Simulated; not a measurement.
**Collinear magnetic orders of EuAs3**

A self-consistent run ends on one state, which hangs on the start. Several orders of EuAs3 are therefore started and their energies compared.

Program: an electronic-structure code. Level of theory: PBEsol with U = 6 eV on Eu f; plane-wave spin-polarised DFT, collinear, default PAW files, self-consistent single point. Results are calculated unless marked as measured.

### Step 1. Set-up

Symmetry: C2/m, No. 12, monoclinic system. The conventional cell has a = 9.393 Å, b = 7.640 Å, c = 5.763 Å, α = 90.00°, β = 112.11°, γ = 90.00°. Nearest to Eu lie 10 As at 3.07 to 3.51 Å. Nearest to As lie 4 As at 2.47 to 3.28 Å and 2 Eu at 3.18 to 3.51 Å. As has 4 As at 2.47 to 3.48 Å and 4 Eu at 3.07 to 3.44 Å nearest. Farther neighbours are not listed.

### Step 2. Order 1, typed as ferro ++

The first start has every moment pointing the same way.

input.yaml reads:

```yaml
crystal:
  lattice:
    - [4.696547138, -3.8199438, 0.0]
    - [4.696547138, 3.8199438, 0.0]
    - [-2.1688844478, 0.0, 5.3389780842]
  atoms:
    - { symbol: Eu, position: [0.83491374, 0.83491374, 0.66853574], spin: 7.0 }
    - { symbol: Eu, position: [0.16508626, 0.16508626, 0.33146426], spin: 7.0 }
    - { symbol: As, position: [0.50797848, 0.50797848, 0.2203646] }
    - { symbol: As, position: [0.49202152, 0.49202152, 0.7796354] }
    - { symbol: As, position: [0.63434257, 0.08973435, 0.1987683] }
    - { symbol: As, position: [0.08973435, 0.63434257, 0.1987683] }
    - { symbol: As, position: [0.36565743, 0.91026565, 0.8012317] }
    - { symbol: As, position: [0.91026565, 0.36565743, 0.8012317] }
magnetization:
  spin_polarized: true
kpoints:
  mp_grid: { grid: [8, 8, 8] }
hamiltonian:
  xc: pbesol
  hubbard:
    sites: [{ species: Eu, l: f, u_eff: 6.0 }]
    projectors: ortho-atomic
scf:
  occupations: { method: fermi_dirac, width: 0.15 }
  lower_state_search: "off"
checkpoint:
  write: ground.run
  compress: false
  write_wavefunctions: false
  write_every: 100000
```

Run with:

```
$ dft run input.yaml --threads 4 --pin off --max-ram 15360MiB --backend cpu --events-out ev --progress --plain --runs-dir out
```

Numbers of over 12 decimals in the logs are rounded to 6 here.

The log of the run:

```text
band count auto-derived: 85, from the close of a first SCF at 83 (N_el = 124.0; filled up to band 62; 83 by the electrons, moments and atoms)
Engine: dft, aarch64-unknown-linux-gnu
Pseudopotentials: kind: paw
Pseudopotential: Eu, paw, valence charge 17, recommended cutoff 420 eV (normal), Eu.paw
Pseudopotential: As, paw, valence charge 15, recommended cutoff 420 eV (normal), As.paw
Functional definition: PBEsol
  exchange = pbesol_x
  correlation = pbesol_c
Crystal: 8 atoms, lattice volume = 191.568 Å³
Basis set: ecut = 420 eV, 3735 PW (Γ)
Bands: 83, of which v1, the nominal top of the filled ones, is band 62 counted from 1 (61 counted from 0)
Symmetry: 4 space group operations
Space group: C2/m (ITA 12), of the structure as read, at distance tolerance 5.8e-5 Å
Magnetic group: BNS 12.58 (UNI 65), of the structure as read, at distance tolerance 5.8e-5 Å
k-points: 150 of 512
Non-local potential: Eu, projectors of the file, l = 0: 3, l = 1: 2, l = 2: 2, l = 3: 3
Non-local potential: As, projectors of the file, l = 0: 2, l = 1: 2, l = 2: 3, l = 3: 1
PAW form: soft (Blöchl's): semilocal exchange-correlation on the pseudo side does not see the compensation charge
PAW frozen core: Eu, regenerated for the run's functional, and the local potential with it (the file was generated under x = pbe(κ = 0.804, μ = 0.219515), c = pbe(β = 0.066725))
PAW frozen core: As, regenerated for the run's functional, and the local potential with it (the file was generated under x = pbe(κ = 0.804, μ = 0.219515), c = pbe(β = 0.066725))
PAW one-centre angular grid: Eu, 590 points (default); XC on 64 Gauss nodes
PAW one-centre angular grid: As, 590 points (default); XC on 64 Gauss nodes
Initial density: superposition of atomic densities (chi_scale 0.1, normalization cell)
Starting moments: Σ|m| = 14 μB on 2 of 8 sites
Initial wavefunctions: pseudopotential atomic-orbital guess
Functional: x = pbesol(κ = 0.804, μ = 0.123457), c = pbesol(β = 0.046)
SCF iter   1: F=—  HF=-46208.519232 eV  |F-HF|=—  |Δ(HF+E_count)|=         —  Δρ=2.12e-1 (↑2.12e-1 ↓1.58e-1)  dr2=7.82e0  dr2_m=5.97e1  M=14.255 μB ∫|m|=14.995 μB  β_m=1.00  ethr=3.10e-3  ⟨swp⟩=5.6  Hψ=89884  notcnv=0
preconditioner: auto → Kerker (q_TF=auto, 2.538 Å⁻¹)  [metal: Δε(μ)=0.005 eV  Ē_g=10.109 eV  σ=0.150 eV  W_gap=0.01  n_scr=50 (ndim 8)  ℏωp=19.7 eV  f_vac=0.000  D(μ)=1.28/eV (n_scr^D=4)]
spin=Collinear: Kerker preconditioning applied to the charge; magnetization (m = ρ↑ − ρ↓) channel mixes plain (no charge-response kernel on spin).
SCF iter   2: F=—  HF=-46195.955951 eV  |F-HF|=—  |Δ(HF+E_count)|=    1.26e1  Δρ=4.03e-2 (↑4.03e-2 ↓1.69e-2)  dr2=2.84e0  dr2_m=1.16e0  M=14.064 μB ∫|m|=14.597 μB  β_m=1.00  ethr=3.10e-3  ⟨swp⟩=3.5  Hψ=69427  notcnv=0  defer=70
SCF iter   3: F=—  HF=-46199.574162 eV  |F-HF|=—  |Δ(HF+E_count)|=    3.62e0  Δρ=7.84e-3 (↑7.84e-3 ↓5.69e-3)  dr2=5.75e-1  dr2_m=9.65e-3  M=14.020 μB ∫|m|=14.404 μB  β_m=1.00  ethr=2.29e-3  ⟨swp⟩=3.5  Hψ=56750  notcnv=0  defer=1695
SCF iter   4: F=—  HF=-46205.224578 eV  |F-HF|=—  |Δ(HF+E_count)|=    5.65e0  Δρ=5.17e-3 (↑5.17e-3 ↓2.79e-3)  dr2=5.36e-2  dr2_m=1.44e-2  M=14.008 μB ∫|m|=14.329 μB  β_m=0.30  ethr=4.64e-4  ⟨swp⟩=2.9  Hψ=50219  notcnv=0  defer=1695
SCF iter   5: F=—  HF=-46208.849234 eV  |F-HF|=—  |Δ(HF+E_count)|=    3.62e0  Δρ=3.98e-3 (↑3.01e-3 ↓3.98e-3)  dr2=2.60e-2  dr2_m=1.52e-2  M=14.009 μB ∫|m|=14.317 μB  β_m=0.30  ethr=4.32e-5  ⟨swp⟩=2.5  Hψ=50036  notcnv=0  defer=1695
Mixer restart at iter 5: flushing history
spin-set hold released at iteration 5 (site moments contracting): the magnetisation degrees of freedom join the quasi-Newton model from the next iteration; the mixer history was flushed
SCF iter   6: F=—  HF=-46210.151753 eV  |F-HF|=—  |Δ(HF+E_count)|=    1.30e0  Δρ=3.96e-3 (↑3.53e-3 ↓3.96e-3)  dr2=1.57e-2  dr2_m=2.07e-2  M=14.005 μB ∫|m|=14.303 μB  β_m=0.62  ethr=2.10e-5  ⟨swp⟩=2.0  Hψ=44149  notcnv=0  defer=1695
SCF iter   7: F=—  HF=-46211.475294 eV  |F-HF|=—  |Δ(HF+E_count)|=    1.32e0  Δρ=1.47e-3 (↑1.47e-3 ↓1.28e-3)  dr2=2.55e-3  dr2_m=3.03e-3  M=14.003 μB ∫|m|=14.285 μB  β_m=0.74  ethr=1.26e-5  ⟨swp⟩=3.0  Hψ=57456  notcnv=0  defer=1699
SCF iter   8: F=—  HF=-46211.480446 eV  |F-HF|=—  |Δ(HF+E_count)|=   5.15e-3  Δρ=1.15e-3 (↑1.15e-3 ↓3.03e-4)  dr2=1.82e-3  dr2_m=7.91e-4  M=14.000 μB ∫|m|=14.281 μB  β_m=0.73  ethr=2.06e-6  ⟨swp⟩=2.0  Hψ=43094  notcnv=0  defer=1699
SCF iter   9: F=—  HF=-46211.480108 eV  |F-HF|=—  |Δ(HF+E_count)|=   3.37e-4  Δρ=3.58e-4 (↑3.58e-4 ↓1.44e-4)  dr2=6.42e-4  dr2_m=4.01e-5  M=14.004 μB ∫|m|=14.288 μB  β_m=0.63  ethr=1.47e-6  ⟨swp⟩=2.0  Hψ=42438  notcnv=0  defer=1699
SCF iter  10: F=—  HF=-46211.479960 eV  |F-HF|=—  |Δ(HF+E_count)|=   1.49e-4  Δρ=1.47e-4 (↑1.47e-4 ↓8.58e-5)  dr2=2.17e-4  dr2_m=5.96e-6  M=14.003 μB ∫|m|=14.286 μB  β_m=0.81  ethr=5.18e-7  ⟨swp⟩=1.6  Hψ=25864  notcnv=0  defer=1699
SCF iter  11: F=—  HF=-46211.479921 eV  |F-HF|=—  |Δ(HF+E_count)|=   3.83e-5  Δρ=1.94e-5 (↑1.71e-5 ↓1.94e-5)  dr2=7.65e-6  dr2_m=1.02e-7  M=14.002 μB ∫|m|=14.285 μB  β_m=0.75  ethr=1.75e-7  ⟨swp⟩=2.0  Hψ=33942  notcnv=0  defer=1699
SCF iter  12: F=—  HF=-46211.479893 eV  |F-HF|=—  |Δ(HF+E_count)|=   2.80e-5  Δρ=1.20e-5 (↑1.20e-5 ↓9.46e-6)  dr2=7.46e-7  dr2_m=4.96e-8  M=14.002 μB ∫|m|=14.285 μB  β_m=0.77  ethr=6.17e-9  ⟨swp⟩=2.0  Hψ=43300  notcnv=0  defer=1699
SCF iter  13: F=—  HF=-46211.479894 eV  |F-HF|=—  |Δ(HF+E_count)|=   2.00e-7  Δρ=6.18e-6 (↑3.52e-6 ↓6.18e-6)  dr2=1.75e-7  dr2_m=1.87e-8  M=14.002 μB ∫|m|=14.285 μB  β_m=0.89  ethr=6.02e-10  ⟨swp⟩=2.0  Hψ=41866  notcnv=0  defer=1699
SCF iter  14: F=-46211.479894 eV  HF=-46211.479894 eV  |F-HF|=7.09e-9  |Δ(HF+E_count)|=   1.65e-8  Δρ=1.41e-6 (↑1.41e-6 ↓1.32e-6)  dr2=2.53e-8  dr2_m=6.18e-10  M=14.002 μB ∫|m|=14.285 μB  ethr=8.06e-11  ⟨swp⟩=10.3  Hψ=102030  notcnv=0
SCF 1, on 83 bands, converged in 14 iterations: F = -46211.479894 eV; the run's SCF on all bands comes behind
  greatest PAW one-centre occupation: 1.000 electrons in one spin orbital (limit 2), on the Eu atom at site 1 (counted from 0), in its partial waves of l = 0
The result of the SCF on 83 bands, without forces or a stress, told ahead of the SCF on all bands, whose result is the run's:
SCF converged after 14 iterations
Magnetization: 14.0024 μB (69.0012 up, 54.9988 down)
Absolute magnetization: 14.2817 μB (∫|ρ↑−ρ↓|, with the PAW one-centre terms)
Spin contamination: 0.1106 ħ² per cell (⟨S²⟩ above its minimum at these occupations)
Per-site moments (μB) at R_I (Å): [(6.881361, 1.264703), (6.881361, 1.264703), (-0.00604882, 1.018315), (-0.00604882, 1.018315), (-0.021025, 1.018315), (-0.021025, 1.018315), (-0.021025, 1.018315), (-0.021025, 1.018315)]
Free energy (F): -46211.479894 eV
Harris-Foulkes:  -46211.479894 eV  (|F-HF|=7.09e-9)
Internal energy: -46211.376325 eV  (E = F + TS)
E sigma→0 (E₀):  -46211.428109 eV
Entropy (-TS):   -0.103568 eV (-12.946 meV/atom)
Fermi energy:    11.038401 eV
--- Per-component energies (eV) ---
  E_band       = -1377.325479
  E_kinetic    = 1320.047673
  E_local      = -14016.600285  (includes V_loc(G=0)·N_el)
  E_nonlocal   = -3043.113319
  E_hartree    = 7176.686629
  E_xc         = -823.674777
  E_vxc        = -879.835044  (∫ρ·V_xc dr)
  E_hubbard    = 0.418177  (on-site DFT+U / exact-exchange correction)
  E_vhub       = -40.865736  (the Hubbard potential's part of the band-sum identity)
  E_paw        = -23339.571320  (= ΣΔE_a)
  E_vpaw       = 929.660085  (= ΣTr[D̂ρ^β])
  E_aug_tail   = 0.000042  (compensation charges beyond the density's cutoff)
  E_ewald      = -13492.541379
  E_core_change = 6.972234  (= ΣΔE_core)
  E_smearing   = -0.103568  (= −TS)
  E_closure    = -0.000000  (closes the sum)
  Σ components = -46211.479894   (vs F -46211.479894, Δ=0.00e0)
--- Band table (eV; the first three rows and the last of 300) ---
  k-point 0 ↑: bands = [... 58 lower, 9.2344, 9.2444, 9.2572, 9.2662, 9.2818, 9.3398, 9.3473, 9.4966, ... 17 higher]
  k-point 1 ↑: bands = [... 58 lower, 9.2314, 9.2354, 9.2522, 9.2570, 9.2820, 9.3448, 9.3482, 9.4787, ... 17 higher]
  k-point 2 ↑: bands = [... 58 lower, 9.2252, 9.2306, 9.2373, 9.2652, 9.2784, 9.3222, 9.3931, 9.4189, ... 17 higher]
  k-point 149 ↓: bands = [... 58 lower, 12.6065, 13.3369, 13.5627, 13.5806, 14.5749, 14.7934, 15.2169, 15.3279, ... 17 higher]
Bands: 85, of which v1, the nominal top of the filled ones, is band 62 counted from 1 (61 counted from 0)
Initial density: handed on by an earlier stage of this run
Starting moments: Σ|m| = 14 μB on 2 of 8 sites; this step starts from the density that it was given
iter 1 solved again at ethr=6.86e-8 eV; its pass at ethr=3.10e-3 eV (dr2=8.51e-5 eV) is discarded
SCF iter   1: F=—  HF=-46211.479894 eV  |F-HF|=—  |Δ(HF+E_count)|=         —  Δρ=1.47e-6 (↑1.47e-6 ↓1.34e-6)  dr2=2.56e-8  dr2_m=7.94e-10  M=14.002 μB ∫|m|=14.285 μB  β_m=0.30  ethr=6.86e-8  ⟨swp⟩=3.5  Hψ=180024  notcnv=0
preconditioner: auto → Kerker (q_TF=auto, 2.538 Å⁻¹)  [metal: Δε(μ)=0.012 eV  Ē_g=12.127 eV  σ=0.150 eV  W_gap=0.02  n_scr=50 (ndim 8)  ℏωp=20.8 eV  f_vac=0.000  D(μ)=1.28/eV (n_scr^D=4)]
spin=Collinear: Kerker preconditioning applied to the charge; magnetization (m = ρ↑ − ρ↓) channel mixes plain (no charge-response kernel on spin).
SCF iter   2: F=-46211.479894 eV  HF=-46211.479894 eV  |F-HF|=5.09e-9  |Δ(HF+E_count)|=   7.00e-9  Δρ=1.18e-6 (↑1.18e-6 ↓1.10e-6)  dr2=1.83e-8  dr2_m=3.46e-10  M=14.002 μB ∫|m|=14.285 μB  ethr=2.07e-11  ⟨swp⟩=8.6  Hψ=108755  notcnv=0
SCF 2 converged in 2 iterations: F = -46211.479894 eV  dr2 = 1.83e-8
SCF converged after 16 iterations (14 of them on 83 bands)
Magnetization: 14.0024 μB (69.0012 up, 54.9988 down)
Absolute magnetization: 14.2817 μB (∫|ρ↑−ρ↓|, with the PAW one-centre terms)
Spin contamination: 0.1106 ħ² per cell (⟨S²⟩ above its minimum at these occupations)
Per-site moments (μB) at R_I (Å): [(6.881361, 1.264703), (6.881361, 1.264703), (-0.00604874, 1.018315), (-0.00604874, 1.018315), (-0.021024, 1.018315), (-0.021024, 1.018315), (-0.021024, 1.018315), (-0.021024, 1.018315)]
Free energy (F): -46211.479894 eV
Harris-Foulkes:  -46211.479894 eV  (|F-HF|=5.09e-9)
Internal energy: -46211.376325 eV  (E = F + TS)
E sigma→0 (E₀):  -46211.428109 eV
Entropy (-TS):   -0.103568 eV (-12.946 meV/atom)
Fermi energy:    11.038398 eV
--- Per-component energies (eV) ---
  E_band       = -1377.326945
  E_kinetic    = 1320.047749
  E_local      = -14016.601332  (includes V_loc(G=0)·N_el)
  E_nonlocal   = -3043.113485
  E_hartree    = 7176.687541
  E_xc         = -823.674806
  E_vxc        = -879.835074  (∫ρ·V_xc dr)
  E_hubbard    = 0.418174  (on-site DFT+U / exact-exchange correction)
  E_vhub       = -40.865750  (the Hubbard potential's part of the band-sum identity)
  E_paw        = -23339.571064  (= ΣΔE_a)
  E_vpaw       = 929.659796  (= ΣTr[D̂ρ^β])
  E_aug_tail   = 0.000042  (compensation charges beyond the density's cutoff)
  E_ewald      = -13492.541379
  E_core_change = 6.972234  (= ΣΔE_core)
  E_smearing   = -0.103568  (= −TS)
  E_closure    = -0.000000  (closes the sum)
  Σ components = -46211.479894   (vs F -46211.479894, Δ=0.00e0)
--- Band table (eV; the first three rows and the last of 300) ---
  k-point 0 ↑: bands = [... 58 lower, 9.2344, 9.2444, 9.2572, 9.2662, 9.2818, 9.3398, 9.3473, 9.4966, ... 19 higher]
  k-point 1 ↑: bands = [... 58 lower, 9.2314, 9.2354, 9.2522, 9.2570, 9.2820, 9.3447, 9.3481, 9.4787, ... 19 higher]
  k-point 2 ↑: bands = [... 58 lower, 9.2252, 9.2306, 9.2373, 9.2652, 9.2783, 9.3221, 9.3931, 9.4189, ... 19 higher]
  k-point 149 ↓: bands = [... 58 lower, 12.6065, 13.3369, 13.5627, 13.5806, 14.5749, 14.7934, 15.2169, 15.3279, ... 19 higher]
Occupation matrices written to <dir>
```

Run time: 3.9 min. Hardware: 4 threads of Arm Neoverse V1, shared host; peak memory 3.6 GiB; 14 min of CPU time.

The column dr2 measures how far the density is from self-consistency, as an energy; F and HF (Harris–Foulkes) agree once it is small.

Site moment by atom:

| atom | site moment (μB) |
| --- | --- |
| Eu1 | 6.88 |
| Eu2 | 6.88 |
| As3 | -0.01 |
| As4 | -0.01 |
| As5 | -0.02 |
| As6 | -0.02 |
| As7 | -0.02 |
| As8 | -0.02 |

The run ends ferromagnetic, with moments up to 6.88 μB.

### Step 3. Start 2: antiferro +−

Opposed moments come next; the k mesh has the same density, so that energies compare.

Changes to input.yaml since step 2:

```diff
@@ -7,3 +7,3 @@
     - { symbol: Eu, position: [0.83491374, 0.83491374, 0.66853574], spin: 7.0 }
-    - { symbol: Eu, position: [0.16508626, 0.16508626, 0.33146426], spin: 7.0 }
+    - { symbol: Eu, position: [0.16508626, 0.16508626, 0.33146426], spin: -7.0 }
     - { symbol: As, position: [0.50797848, 0.50797848, 0.2203646] }
```

The log of the run:

```text
[...]
Crystal: 8 atoms, lattice volume = 191.568 Å³
Basis set: ecut = 420 eV, 3735 PW (Γ)
Bands: 83, of which v1, the nominal top of the filled ones, is band 62 counted from 1 (61 counted from 0)
Symmetry: 2 space group operations
[...]
k-points: 150 of 512 (time reversal used)
[...]
Starting moments: Σ|m| = 14 μB on 2 of 8 sites
Starting magnetic order: antiferromagnet; an inversion exchanges its spin sublattices: spin-degenerate at every k-point
[...]
SCF iter   1: F=—  HF=-46208.674754 eV  |F-HF|=—  |Δ(HF+E_count)|=         —  Δρ=1.87e-1 (↑1.87e-1 ↓1.87e-1)  dr2=7.92e0  dr2_m=5.98e1  M=-0.000 μB ∫|m|=14.887 μB  β_m=1.00  ethr=3.10e-3  ⟨swp⟩=5.8  Hψ=94348  notcnv=0
[...]
SCF iter  14: F=-46211.478699 eV  HF=-46211.478699 eV  |F-HF|=1.03e-8  |Δ(HF+E_count)|=   2.09e-8  Δρ=1.39e-6 (↑1.39e-6 ↓1.23e-6)  dr2=2.58e-8  dr2_m=3.13e-10  M=0.000 μB ∫|m|=14.246 μB  ethr=8.06e-11  ⟨swp⟩=14.9  Hψ=105751  notcnv=0
SCF 1, on 83 bands, converged in 14 iterations: F = -46211.478699 eV; the run's SCF on all bands comes behind
[...]
SCF converged after 14 iterations
Magnetization: 0.0000 μB (62.0000 up, 62.0000 down)
Absolute magnetization: 14.2468 μB (∫|ρ↑−ρ↓|, with the PAW one-centre terms)
[...]
Per-site moments (μB) at R_I (Å): [(6.885335, 1.264703), (-6.885332, 1.264703), (-0.00202902, 1.018315), (0.00202889, 1.018315), (0.00502802, 1.018315), (0.00502802, 1.018315), (-0.0050281, 1.018315), (-0.0050281, 1.018315)]
Free energy (F): -46211.478699 eV
[...]
Internal energy: -46211.374961 eV  (E = F + TS)
E sigma→0 (E₀):  -46211.426830 eV
Entropy (-TS):   -0.103737 eV (-12.967 meV/atom)
Fermi energy:    11.044357 eV
[...]
--- Band table (eV; the first three rows and the last of 300) ---
  k-point 0 ↑: bands = [... 58 lower, 9.4174, 9.4301, 9.9402, 10.9574, 11.4759, 11.7432, 12.1775, 13.9252, ... 17 higher]
  k-point 1 ↑: bands = [... 58 lower, 9.4213, 9.5074, 9.8770, 11.0444, 11.4506, 12.2080, 12.2594, 13.6078, ... 17 higher]
  k-point 2 ↑: bands = [... 58 lower, 9.3817, 9.5451, 9.7592, 11.2902, 11.4402, 12.3914, 12.5751, 13.2030, ... 17 higher]
  k-point 149 ↓: bands = [... 58 lower, 9.4419, 9.6743, 9.9194, 10.2514, 11.1912, 11.2092, 12.2225, 12.5860, ... 17 higher]
Bands: 85, of which v1, the nominal top of the filled ones, is band 62 counted from 1 (61 counted from 0)
[...]
SCF iter   2: F=-46211.478699 eV  HF=-46211.478699 eV  |F-HF|=5.35e-9  |Δ(HF+E_count)|=   1.80e-8  Δρ=1.16e-6 (↑1.16e-6 ↓1.11e-6)  dr2=1.81e-8  dr2_m=2.87e-10  M=0.000 μB ∫|m|=14.246 μB  ethr=2.03e-11  ⟨swp⟩=10.3  Hψ=117503  notcnv=0
SCF 2 converged in 2 iterations: F = -46211.478699 eV  dr2 = 1.81e-8
SCF converged after 16 iterations (14 of them on 83 bands)
Magnetization: 0.0000 μB (62.0000 up, 62.0000 down)
Absolute magnetization: 14.2468 μB (∫|ρ↑−ρ↓|, with the PAW one-centre terms)
[...]
Per-site moments (μB) at R_I (Å): [(6.885336, 1.264703), (-6.885335, 1.264703), (-0.00202897, 1.018315), (0.00202895, 1.018315), (0.00502802, 1.018315), (0.00502802, 1.018315), (-0.00502804, 1.018315), (-0.00502804, 1.018315)]
Free energy (F): -46211.478699 eV
[...]
Internal energy: -46211.374962 eV  (E = F + TS)
E sigma→0 (E₀):  -46211.426830 eV
Entropy (-TS):   -0.103737 eV (-12.967 meV/atom)
Fermi energy:    11.044354 eV
[...]
--- Band table (eV; the first three rows and the last of 300) ---
  k-point 0 ↑: bands = [... 58 lower, 9.4174, 9.4301, 9.9402, 10.9574, 11.4759, 11.7432, 12.1775, 13.9252, ... 19 higher]
  k-point 1 ↑: bands = [... 58 lower, 9.4213, 9.5073, 9.8770, 11.0444, 11.4506, 12.2080, 12.2594, 13.6078, ... 19 higher]
  k-point 2 ↑: bands = [... 58 lower, 9.3817, 9.5451, 9.7592, 11.2902, 11.4402, 12.3914, 12.5751, 13.2030, ... 19 higher]
  k-point 149 ↓: bands = [... 58 lower, 9.4418, 9.6743, 9.9194, 10.2514, 11.1912, 11.2092, 12.2225, 12.5860, ... 19 higher]
Occupation matrices written to <dir>
```

Run time: 6.3 min. Hardware: 4 threads; peak memory 3.8 GiB; 25 min of CPU time.

Site moment by atom:

| atom | site moment (μB) |
| --- | --- |
| Eu1 | 6.89 |
| Eu2 | -6.89 |
| As3 | 0.00 |
| As4 | 0.00 |
| As5 | 0.01 |
| As6 | 0.01 |
| As7 | -0.01 |
| As8 | -0.01 |

The run ends antiferromagnetic, with moments up to 6.89 μB, 0.149 meV an atom above the first run in free energy.

(Part 1 of 2 ends here.)

[Logs and program files are shortened in this print: banners, set-up blocks, solver, clock and traceback lines can be left out without a mark of their own.]

[Logs are printed without paths, hosts, clocks, repeated set-up lines and the standing remarks that a program may print on its own settings, such as how far it seeks lower states.]

[Hosts, paths, dates, database ids (printed as entryN), source tags and the programs' standing remarks are cut or masked in the printed files.]

[Where a cell is said to come from a database of computed structures, the database is the Materials Project.]
